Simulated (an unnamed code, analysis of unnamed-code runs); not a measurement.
**Ba2ZnF6 (I4/mmm), V_F hop (2.8 Å): barriers by charge state**

Aim: compare the barrier of one jump in Ba2ZnF6 (I4/mmm) across charge states. The case: V_F hop (2.8 Å), in a cell of 36 host atoms with 1 F taken out.

Calculated with analysis of the unnamed code runs 0.2.0; migration barriers of one hop by charge state from climbing-image bands, LDA; no image-charge correction, which largely cancels along a path.

### Step 1. Starting point

The cell holds 35 atoms: 8 Ba, 4 Zn and 23 F. Cell: a = 8.074 Å, b = 8.074 Å, c = 8.266 Å, α = 104.1°, β = 104.1°, γ = 90.0°. It derives from Ba2ZnF6 (space group I4/mmm). Nearest the centre at fractional (0.720, 0.845, 0.879): Zn30 at 1.38 Å, F24 at 1.38 Å, F18 at 2.44 Å, F35 at 2.44 Å, Ba28 at 2.65 Å, Ba10 at 2.65 Å, F31 at 3.02 Å, F33 at 3.11 Å.

Coordinates:

```xyz
35
Lattice="0.0000 -8.0739 0.0000 8.0739 0.0000 0.0000 -2.0185 2.0185 7.7571" Properties=species:S:1:pos:R:3 pbc="T T T"
Ba    2.0185   -2.0185    5.4315
Ba    0.0000    0.0000    2.3256
Zn    2.0185   -2.0185    0.0000
F     2.0185   -2.0185    1.9144
F     0.0000    0.0000    5.8427
F     0.0000   -2.0185    0.0000
F     2.0185    0.0000    3.8786
F     0.0000   -2.0185    3.8786
F     2.0185    0.0000    0.0000
Ba    6.0554   -2.0185    5.4315
Ba    4.0369    0.0000    2.3256
Zn    6.0554   -2.0185    0.0000
F     6.0554   -2.0185    1.9144
F     4.0369    0.0000    5.8427
F     4.0369   -2.0185    0.0000
F     6.0554    0.0000    3.8786
F     4.0369   -2.0185    3.8786
F     6.0554    0.0000    0.0000
Ba    2.0185   -6.0554    5.4315
Ba    0.0000   -4.0369    2.3256
Zn    2.0185   -6.0554    0.0000
F     2.0185   -6.0554    1.9144
F     0.0000   -4.0369    5.8427
F     0.0000   -6.0554    0.0000
F     2.0185   -4.0369    3.8786
F     0.0000   -6.0554    3.8786
F     2.0185   -4.0369    0.0000
Ba    6.0554   -6.0554    5.4315
Ba    4.0369   -4.0369    2.3256
Zn    6.0554   -6.0554    0.0000
F     6.0554   -6.0554    1.9144
F     4.0369   -6.0554    0.0000
F     6.0554   -4.0369    3.8786
F     4.0369   -6.0554    3.8786
F     6.0554   -4.0369    0.0000
```

The cell's shortest repeat is 8.1 Å.

### Step 2. The bands

Climbing-image bands with the unnamed code at one point at (¼, ¼, ¼), on 4 threads of Arm Neoverse V2, shared host:

```
charge  moment (μB)  images  iterations              energies along the band (eV)     time
    +1            0       5           6  0.00, 0.02, 0.11, 0.24, 0.30, 0.25, 0.19  3.2 min
     0            1       5           9  0.00, 0.09, 0.53, 1.05, 0.75, 0.40, 0.29   11 min
```

### Step 3. Barriers and rates

Arrhenius rates with an assumed prefactor of 1e13 per second. The hop rate by temperature:

```csv
temperature (K),charge +1 (1/s),"charge +0, moment 1 (1/s)"
200,2.1e5,4.0e-14
300,7.7e7,2.5e-5
400,1.5e9,0.630
600,2.8e10,15838
800,1.2e11,2.5e6
1000,2.9e11,5.2e7
```

### Step 4. Outcome

```json
{
  "barrier at charge plus 1": "0.30 eV",
  "barrier at charge 0, 1 μB": "1.05 eV"
}
```

**Reading.** The barrier is lowest at charge +1 (0.30 eV) and highest at 0 (1.05 eV). No image-charge correction is applied. The order of the top as a saddle was not checked for all atoms, so a bent path could be lower. Limits: one k-point off the zone centre stands for the whole zone; periodic copies of the defect are only 8.1 Å apart; spin–orbit coupling, which can matter with heavy atoms, is left out.

[Logs are printed without paths, hosts, clocks, repeated set-up lines and the standing remarks that a program may print on its own settings, such as how far it seeks lower states.]

[Hosts, paths, dates, database ids (printed as entryN), source tags and the programs' standing remarks are cut or masked in the printed files.]
